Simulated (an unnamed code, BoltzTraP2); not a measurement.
**Strain and the band edges of NaHF2**

Wanted: volume and shear deformation potentials of NaHF2, with elastic constants from the same runs. The cell was relaxed beforehand at this level; its volume lies 7.0 % under that of the starting entry.

Main program and level: unnamed code; DFT PBEsol+D3(BJ), scalar-relativistic, plane waves, PAW.

**1. The starting structure**

It takes space group C2 (No. 5, monoclinic). The conventional cell has a = 4.957 Å, b = 5.646 Å, c = 3.140 Å, α = 90.00°, β = 100.45°, γ = 90.00°. Nearest to Na lie 6 F at 2.26 to 2.43 Å and 2 H at 2.57 Å. H has 2 F at 1.14 Å and 2 Na at 2.57 Å nearest. F has 1 H at 1.14 Å and 3 Na at 2.26 to 2.43 Å nearest. Farther neighbours and most contacts between anions are not listed.

**2. Tight relaxation**

The runs that follow take small differences, which need a base closer to rest than an ordinary relaxation gives.

File input.yaml:

```yaml
crystal:
  lattice:
    - [2.4785411824, -2.8231569942, -0.0256043023]
    - [2.4785411824, 2.8231569942, -0.0256043023]
    - [-0.5375324893, 0.0, 3.0937329482]
  atoms:
    - { symbol: Na, position: [0.2613265296, 0.7386734704, 0.5] }
    - { symbol: H, position: [0.9018517978, 0.0981482022, 0.0] }
    - { symbol: F, position: [0.1295378496, 0.2886141769, 0.9006883906] }
    - { symbol: F, position: [0.7113858231, 0.8704621504, 0.0993116094] }
kpoints:
  mp_grid: { grid: [6, 6, 8] }
hamiltonian:
  xc: pbesol
  dispersion: d3bj
scf:
  occupations: { method: fixed }
output:
  forces: true
  stress: true
  eigenvalues: true
relax:
  adjacent_minimum: "off"
  f_tol: 0.001
  max_steps: 60
  cell: { stress_tol: 0.01 }
```

On the command line:

```
$ dft run input.yaml --threads 2 --pin off --max-ram 5120MiB --backend cpu --events-out ev --progress --plain --runs-dir out
```

Numbers of over 12 decimals in the logs are rounded to 6 here.

Log:

```text
Engine: dft, aarch64-unknown-linux-gnu
Pseudopotentials: kind: paw
Pseudopotential: Na, paw, valence charge 9, recommended cutoff 420 eV (normal), Na.paw
Pseudopotential: H, paw, valence charge 1, recommended cutoff 420 eV (normal), H.paw
Pseudopotential: F, paw, valence charge 7, recommended cutoff 420 eV (normal), F.paw
Functional definition: PBEsol
  exchange = pbesol_x
[...]
cell:  # Å, volume = 43.2179 Å³
    - [2.4785411824, -2.8231569942, -0.0256043023]
    - [2.4785411824, 2.8231569942, -0.0256043023]
    - [-0.5375324893, 0.0, 3.0937329482]
  atoms:
    - { symbol: Na, position: [0.261327, 0.738673, 0.500000] }
    - { symbol: H, position: [0.9018517978, 0.098148, -1.734723475976807e-18] }
    - { symbol: F, position: [0.1295378496, 0.2886141769, 0.9006883906] }
    - { symbol: F, position: [0.711386, 0.870462, 0.0993116094] }
[key lines of the parts left out:]
SCF converged after 5 iterations
Free energy (F): -3095.949428 eV
Fermi energy:    -0.654991 eV
P = ⅓ Tr σ = -0.0047 GPa (-0.047 kbar)
```

Wall time 7.6 s (2 threads of Arm Neoverse V1, shared host); peak memory 0.36 GiB; 15 s of CPU time.

Little changed from the start: no atom moved by 0.005 Å and no cell edge by 0.1 %.

Numbers from this step:

| Quantity | Value |
| --- | --- |
| free energy | -3095.9494 eV |
| pressure | -0.004653 GPa |
| energy per atom | -773.9874 eV |
| volume per atom | 10.80 Å³ |
| VBM k | -0.5, -0.5, 0 |
| CBM k | 0, 0, 0 |
| gap on the ground-state mesh | 6.677 eV |
| direct gap on the ground-state mesh | 7.130 eV |

**3. Effective masses**

Central differences along 13 directions give the curvature at each extremum. Two step lengths are used, which the caption names.

input.yaml, the sections that differ from step 2:

```yaml
scf:
  occupations: { method: gaussian, width: 0.01 }
  n_extra_bands: 10
output:
  eigenvalues: true
  eigenstates:
    kpoints:
      - [0.0, 0.0, 0.0]
      - [0.003155777, 0.003155777, -0.000684408]
      - [-0.003594555, 0.003594555, 0.0]
      - [-3.26e-05, -3.26e-05, 0.003939063]
      - [-0.000310263, 0.004773205, -0.000483949]
      - [0.004773205, -0.000310263, -0.000483949]
      - [0.002208419, 0.002208419, 0.002301389]
      - [0.002254523, 0.002254523, -0.003269288]
      [... 98 more points cut here ...]
checkpoint:
  read: start.run
  write: ck
  compress: false
  write_wavefunctions: false
  write_every: 100000
# crystal, kpoints, hamiltonian: as in step 2
# relax: removed
```

Log:

```text
Warning: checkpoint.read: basis.xc_grid differs: saved 2, current 1 (points along each axis for each point of the dense box; where the key is left out runs that use forces, runs that use the stress, dielectric runs by a finite field, finite-displacement phonons, runs of phonons.displacement_patterns under a GGA or a meta-GGA, phonons by method: dfpt, dielectric runs by the response, runs on support functions, runs on [...]
[...]
--- Band table (eV; the first three rows and the last of 89) ---
  k-point 0: bands = [... 8 lower, -1.3996, -1.3499, -1.1760, -1.1079, 6.0223, 12.5351, 15.2198, 16.2169, ... 6 higher]
  k-point 1: bands = [... 8 lower, -1.6556, -1.3631, -1.2124, -1.0362, 6.4178, 12.6299, 15.0435, 15.8174, ... 6 higher]
  k-point 2: bands = [... 8 lower, -1.7041, -1.4061, -1.2104, -1.0411, 7.4406, 12.7657, 13.9388, 16.0509, ... 6 higher]
  k-point 88: bands = [... 8 lower, -2.4602, -1.4605, -1.1700, -0.7477, 11.2485, 13.6763, 13.7470, 14.1310, ... 6 higher]
[key lines of the parts left out:]
SCF converged after 2 iterations
Free energy (F): -3095.949531 eV
Fermi energy:    2.683698 eV
```

The job ended after 7.2 s (2 threads; peak memory 0.35 GiB; 14 s of CPU time).

Numbers from this step:

```
free energy                     : -3095.9495 eV
gap                             : 6.677 eV
least direct gap at the extrema : 7.130 eV
```

Principal masses from central differences at 0.008 and 0.03 1/Å; none where several bands meet, where no mass tensor could be fitted or where the gap at the point is too small for a parabola. Band extrema:

```csv
band,point,k1,k2,k3,valleys in the zone,degeneracy,E - E_VBM (eV),direct gap there (eV),m1 (m_e),m2 (m_e),m3 (m_e),DOS mass of one valley (m_e),conductivity mass (m_e),non-parabolicity (1/eV)
conduction,Γ,0,0,0,1,1,6.677,7.13,0.567,0.602,0.603,0.59,0.59,-
valence,Y,-0.5,-0.5,0,1,1,0,11.27,1.96,4.97,16.3,5.41,3.88,-
```

The refined gap is 6.677 eV, within a few meV of the value on the ground-state mesh.

**4. Strained cell: uniform, +0.5 %**

Uniform scaling of the cell gives the volume potentials and the stiffness against it.

The cell differs from the one that the last finished run ended in (a 3.757 → 3.776 Å, b 3.757 → 3.776 Å, c 3.140 → 3.156 Å).

File input.yaml:

```yaml
crystal:
  lattice:
    - [2.4909338883, -2.8372727792, -0.0257323238]
    - [2.4909338883, 2.8372727792, -0.0257323238]
    - [-0.5402201517, 0.0, 3.1092016129]
  atoms:
    - { symbol: Na, position: [0.2613265296, 0.7386734704, 0.5] }
    - { symbol: H, position: [0.9018517978, 0.0981482022, 0.0] }
    - { symbol: F, position: [0.1295378496, 0.2886141769, 0.9006883906] }
    - { symbol: F, position: [0.7113858231, 0.8704621504, 0.0993116094] }
kpoints:
  mp_grid: { grid: [6, 6, 6] }
hamiltonian:
  xc: pbesol
  dispersion: d3bj
scf:
  occupations: { method: gaussian, width: 0.01 }
  n_extra_bands: 7
output:
  forces: true
  stress: true
  eigenvalues: true
  eigenstates: { kpoints: [[0.0, 0.0, 0.0], [0.5, 0.5, 0.0]] }
  write_potential: true
  volumetric_format: npy
relax:
  adjacent_minimum: "off"
  f_tol: 0.002
  max_steps: 30
```

Log:

```text
[...]
--- Relaxed structure (5 steps of the walk, 5 accepted, 0 SCFs on fresh bases) ---
  F+E_penalty+E_count = -3095.94831847 eV   max|allowed force component| = 6.919e-4 eV/Å
  atoms:
    - { symbol: Na, position: [0.262396, 0.737604, 0.500000] }
    - { symbol: H, position: [0.901828, 0.098172, -1.734723475976807e-18] }
    - { symbol: F, position: [0.128382, 0.288505, 0.901718] }
    - { symbol: F, position: [0.711495, 0.871618, 0.098282] }
[key lines of the parts left out:]
SCF converged after 5 iterations
Free energy (F): -3095.948318 eV
Fermi energy:    2.554652 eV
P = ⅓ Tr σ = -0.5097 GPa (-5.097 kbar)
```

Elapsed: 15 s, on 2 threads; peak memory 0.36 GiB.

The steps of the relaxation:

```
step  energy less that of the first step (eV)  largest force component (eV/Å)
   1                                   0.0000                          0.1229
   2                                  -0.0005                          0.0474
   3                                  -0.0006                          0.0059
   4                                  -0.0006                          0.0058
   5                                  -0.0007                          0.0007
```

The run keeps the 2 symmetry operations that it works with, so distortions that break them were not tested.

The relaxed structure:

```cif
data_structure
_symmetry_space_group_name_H-M 'P 1'
_symmetry_Int_Tables_number 1
_cell_length_a 3.7756
_cell_length_b 3.7756
_cell_length_c 3.1558
_cell_angle_alpha 96.872
_cell_angle_beta 96.872
_cell_angle_gamma 97.435
_cell_volume 43.87
loop_
_atom_site_label
_atom_site_type_symbol
_atom_site_fract_x
_atom_site_fract_y
_atom_site_fract_z
_atom_site_occupancy
Na1 Na 0.26240 0.73760 0.50000 1
H2 H 0.90183 0.09817 0.00000 1
F3 F 0.12838 0.28850 0.90172 1
F4 F 0.71150 0.87162 0.09828 1
```

A gap read on the k-mesh alone can miss the band edges.

From the run's Fermi level; bands 1 to 12 are filled. Levels at the listed points:

```
 k1   k2  k3  band 10 (eV)  band 11 (eV)  band 12 (eV)  band 13 (eV)  band 14 (eV)  band 15 (eV)
  0    0   0        -4.003        -3.824        -3.769          3.31         9.825         12.49
0.5  0.5   0        -3.944        -3.764         -3.31         7.877         8.624          9.14
```

The pressure is -0.51 GPa.

**5. Strained cell: uniform, -0.5 %**

The same strain reversed: the difference of the two runs gives the linear term.

The cell differs from the one that the last finished run ended in (a 3.776 → 3.738 Å, b 3.776 → 3.738 Å, c 3.156 → 3.124 Å).

Edit input.yaml of step 4 so:

```diff
@@ -2,5 +2,5 @@
   lattice:
-    - [2.4909338883, -2.8372727792, -0.0257323238]
-    - [2.4909338883, 2.8372727792, -0.0257323238]
-    - [-0.5402201517, 0.0, 3.1092016129]
+    - [2.4661484765, -2.8090412092, -0.0254762808]
+    - [2.4661484765, 2.8090412092, -0.0254762808]
+    - [-0.5348448269, 0.0, 3.0782642835]
   atoms:
```

Log:

```text
[...]
Crystal: 4 atoms, lattice volume = 42.573 Å³
Basis set: ecut = 420 eV, 833 PW (Γ), exchange–correlation on 50×50×48 points (8 copies of the dense FFT grid, shifted against one another)
Bands: 19, of which v1, the nominal top of the filled ones, is band 12 counted from 1 (11 counted from 0)
Symmetry: 2 space group operations
[...]
--- Relaxed structure (4 steps of the walk, 4 accepted, 0 SCFs on fresh bases) ---
  F+E_penalty+E_count = -3095.94834658 eV   max|allowed force component| = 1.527e-3 eV/Å
  atoms:
    - { symbol: Na, position: [0.260361, 0.739639, 0.500000] }
    - { symbol: H, position: [0.901801, 0.098199, 1.734723475976807e-18] }
    - { symbol: F, position: [0.130741, 0.288801, 0.899886] }
    - { symbol: F, position: [0.711199, 0.869259, 0.100114] }
[key lines of the parts left out:]
SCF converged after 5 iterations
Free energy (F): -3095.948347 eV
Fermi energy:    2.815903 eV
P = ⅓ Tr σ = 0.5467 GPa (5.467 kbar)
```

Wall time 12 s (2 threads); peak memory 0.35 GiB; 23 s of CPU time.

The steps of the relaxation:

```
step  energy less that of the first step (eV)  largest force component (eV/Å)
   1                                   0.0000                          0.1285
   2                                  -0.0005                          0.0489
   3                                  -0.0006                          0.0062
   4                                  -0.0007                          0.0015
```

Forces are held to the 2 operations that the run works with; a distortion that breaks them can't arise in this run.

Final coordinates:

```
Na H F
1.0
     2.46615   -2.80904   -0.02548
     2.46615    2.80904   -0.02548
    -0.53484    0.00000    3.07826
Na H F
1 1 2
Direct
  0.26036 0.73964 0.50000
  0.90180 0.09820 0.00000
  0.13074 0.28880 0.89989
  0.71120 0.86926 0.10011
```

From the run's Fermi level; bands 1 to 12 are filled. Levels at the listed points:

```
 k1   k2  k3  band 10 (eV)  band 11 (eV)  band 12 (eV)  band 13 (eV)  band 14 (eV)  band 15 (eV)
  0    0   0        -4.065        -3.896        -3.814         3.367         9.876         12.58
0.5  0.5   0        -4.006        -3.809        -3.367          7.99         8.747         9.253
```

The pressure is 0.55 GPa.

**6. Strained cell: along x, +0.5 %**

A stretch along x gives the potentials and stresses for that axis.

The cell differs from the one that the last finished run ended in (a 3.738 → 3.765 Å, b 3.738 → 3.765 Å, c 3.124 → 3.141 Å, γ 97.4 → 97.2°).

Edit input.yaml of step 5 so:

```diff
@@ -2,5 +2,5 @@
   lattice:
-    - [2.4661484765, -2.8090412092, -0.0254762808]
-    - [2.4661484765, 2.8090412092, -0.0254762808]
-    - [-0.5348448269, 0.0, 3.0782642835]
+    - [2.4909338883, -2.8231569942, -0.0256043023]
+    - [2.4909338883, 2.8231569942, -0.0256043023]
+    - [-0.5402201517, 0.0, 3.0937329482]
   atoms:
```

Log:

```text
[...]
Crystal: 4 atoms, lattice volume = 43.434 Å³
Basis set: ecut = 420 eV, 857 PW (Γ), exchange–correlation on 54×54×48 points (8 copies of the dense FFT grid, shifted against one another)
Bands: 19, of which v1, the nominal top of the filled ones, is band 12 counted from 1 (11 counted from 0)
Symmetry: 2 space group operations
[...]
--- Relaxed structure (4 steps of the walk, 4 accepted, 0 SCFs on fresh bases) ---
  F+E_penalty+E_count = -3095.94905856 eV   max|allowed force component| = 1.784e-3 eV/Å
  atoms:
    - { symbol: Na, position: [0.262296, 0.737704, 0.500000] }
    - { symbol: H, position: [0.901620, 0.098380, -1.734723475976807e-18] }
    - { symbol: F, position: [0.128412, 0.288226, 0.901278] }
    - { symbol: F, position: [0.711774, 0.871588, 0.098722] }
[key lines of the parts left out:]
SCF converged after 5 iterations
Free energy (F): -3095.949059 eV
Fermi energy:    2.642543 eV
P = ⅓ Tr σ = -0.2281 GPa (-2.281 kbar)
```

It took 12 s on 2 threads; peak memory 0.36 GiB.

The steps of the relaxation:

```csv
step,energy less that of the first step (eV),largest force component (eV/Å)
1,0.0000,0.1219
2,-0.0005,0.0460
3,-0.0006,0.0047
4,-0.0006,0.0018
```

The run keeps the 2 symmetry operations that it works with, so distortions that break them were not tested.

Final coordinates:

```xyz
4
Lattice="2.4909 -2.8232 -0.0256 2.4909 2.8232 -0.0256 -0.5402 0.0000 3.0937" Properties=species:S:1:pos:R:3 pbc="T T T"
Na    2.2208    1.3421    1.5213
H     2.4909   -2.2677   -0.0256
F     0.5509    0.4512    2.7776
F     3.8907    0.4512    0.2649
```

From the run's Fermi level; bands 1 to 12 are filled. Levels at the listed points:

```
 k1   k2  k3  band 10 (eV)  band 11 (eV)  band 12 (eV)  band 13 (eV)  band 14 (eV)  band 15 (eV)
  0    0   0        -4.019        -3.843        -3.797         3.326         9.826         12.53
0.5  0.5   0        -3.958        -3.793        -3.326         7.916         8.678         9.161
```

From the first step to the last the energy fell by 0.001 eV, and the largest move was 0.005 Å (Na1).

**7. Strained cell: along x, -0.5 %**

The opposite sign, so that central differences cancel the even orders.

The cell differs from the one that the last finished run ended in (a 3.765 → 3.749 Å, b 3.765 → 3.749 Å, γ 97.2 → 97.7°; other edges change by under 0.2 %).

Edit input.yaml of step 6 so:

```diff
@@ -2,5 +2,5 @@
   lattice:
-    - [2.4909338883, -2.8231569942, -0.0256043023]
-    - [2.4909338883, 2.8231569942, -0.0256043023]
-    - [-0.5402201517, 0.0, 3.0937329482]
+    - [2.4661484765, -2.8231569942, -0.0256043023]
+    - [2.4661484765, 2.8231569942, -0.0256043023]
+    - [-0.5348448269, 0.0, 3.0937329482]
   atoms:
```

Log:

```text
[...]
Crystal: 4 atoms, lattice volume = 43.002 Å³
Basis set: ecut = 420 eV, 845 PW (Γ), exchange–correlation on 54×54×48 points (8 copies of the dense FFT grid, shifted against one another)
Bands: 19, of which v1, the nominal top of the filled ones, is band 12 counted from 1 (11 counted from 0)
Symmetry: 2 space group operations
[...]
--- Relaxed structure (6 steps of the walk, 6 accepted, 0 SCFs on fresh bases) ---
  F+E_penalty+E_count = -3095.94919834 eV   max|allowed force component| = 7.382e-5 eV/Å
  atoms:
    - { symbol: Na, position: [0.260342, 0.739658, 0.5] }
    - { symbol: H, position: [0.902139, 0.097861, 1.734723475976807e-18] }
    - { symbol: F, position: [0.130610, 0.288988, 0.899938] }
    - { symbol: F, position: [0.711012, 0.869390, 0.100062] }
[key lines of the parts left out:]
SCF converged after 3 iterations
Free energy (F): -3095.949198 eV
Fermi energy:    2.724973 eV
P = ⅓ Tr σ = 0.2263 GPa (2.263 kbar)
```

It took 18 s on 2 threads; peak memory 0.35 GiB; 35 s of CPU time.

Step by step:

| step | energy less that of the first step (eV) | largest force component (eV/Å) |
| --- | --- | --- |
| 1 | 0.0000 | 0.1273 |
| 2 | -0.0005 | 0.0472 |
| 3 | -0.0006 | 0.0047 |
| 4 | -0.0006 | 0.0030 |
| 5 | -0.0006 | 0.0022 |
| 6 | -0.0006 | 0.0001 |

Forces are held to the 2 operations that the run works with; a distortion that breaks them can't arise in this run.

Final coordinates:

```
Na H F
1.0
     2.46615   -2.82316   -0.02560
     2.46615    2.82316   -0.02560
    -0.53484    0.00000    3.09373
Na H F
1 1 2
Direct
  0.26034 0.73966 0.50000
  0.90214 0.09786 0.00000
  0.13061 0.28899 0.89994
  0.71101 0.86939 0.10006
```

From the run's Fermi level; bands 1 to 12 are filled. Levels at the listed points:

```csv
k1,k2,k3,band 10 (eV),band 11 (eV),band 12 (eV),band 13 (eV),band 14 (eV),band 15 (eV)
0,0,0,-4.048,-3.877,-3.785,3.351,9.877,12.54
0.5,0.5,0,-3.99,-3.781,-3.351,7.949,8.696,9.232
```

**8. Strained cell: along y, +0.5 %**

A stretch along y gives the potentials and stresses for that axis.

The cell differs from the one that the last finished run ended in (a 3.749 → 3.767 Å, b 3.749 → 3.767 Å).

Edit input.yaml of step 7 so:

```diff
@@ -2,5 +2,5 @@
   lattice:
-    - [2.4661484765, -2.8231569942, -0.0256043023]
-    - [2.4661484765, 2.8231569942, -0.0256043023]
-    - [-0.5348448269, 0.0, 3.0937329482]
+    - [2.4785411824, -2.8372727792, -0.0256043023]
+    - [2.4785411824, 2.8372727792, -0.0256043023]
+    - [-0.5375324893, 0.0, 3.0937329482]
   atoms:
```

Log:

```text
[...]
Crystal: 4 atoms, lattice volume = 43.434 Å³
Basis set: ecut = 420 eV, 853 PW (Γ), exchange–correlation on 54×54×48 points (8 copies of the dense FFT grid, shifted against one another)
Bands: 19, of which v1, the nominal top of the filled ones, is band 12 counted from 1 (11 counted from 0)
Symmetry: 2 space group operations
[...]
--- Relaxed structure (3 steps of the walk, 3 accepted, 0 SCFs on fresh bases) ---
  F+E_penalty+E_count = -3095.94927029 eV   max|allowed force component| = 8.452e-4 eV/Å
  atoms:
    - { symbol: Na, position: [0.260989, 0.739011, 0.5] }
    - { symbol: H, position: [0.902127, 0.097873, -1.734723475976807e-18] }
    - { symbol: F, position: [0.129754, 0.288768, 0.901175] }
    - { symbol: F, position: [0.711232, 0.870246, 0.098825] }
[key lines of the parts left out:]
SCF converged after 5 iterations
Free energy (F): -3095.949270 eV
Fermi energy:    2.635689 eV
P = ⅓ Tr σ = -0.1374 GPa (-1.374 kbar)
```

Run time: 9.6 s. Hardware: 2 threads; peak memory 0.36 GiB.

From the run's Fermi level; bands 1 to 12 are filled. Levels at the listed points:

```csv
k1,k2,k3,band 10 (eV),band 11 (eV),band 12 (eV),band 13 (eV),band 14 (eV),band 15 (eV)
0,0,0,-4.016,-3.848,-3.773,3.336,9.839,12.53
0.5,0.5,0,-3.959,-3.77,-3.336,7.91,8.646,9.197
```

(Continued in part 2 of 2.)

[Launcher and loader lines and one remark on files are left out of these logs.]

[Logs are printed without paths, hosts, clocks, repeated set-up lines and the standing remarks that a program may print on its own settings, such as how far it seeks lower states.]

[Hosts, paths, dates, database ids (printed as entryN), source tags and the programs' standing remarks are cut or masked in the printed files.]
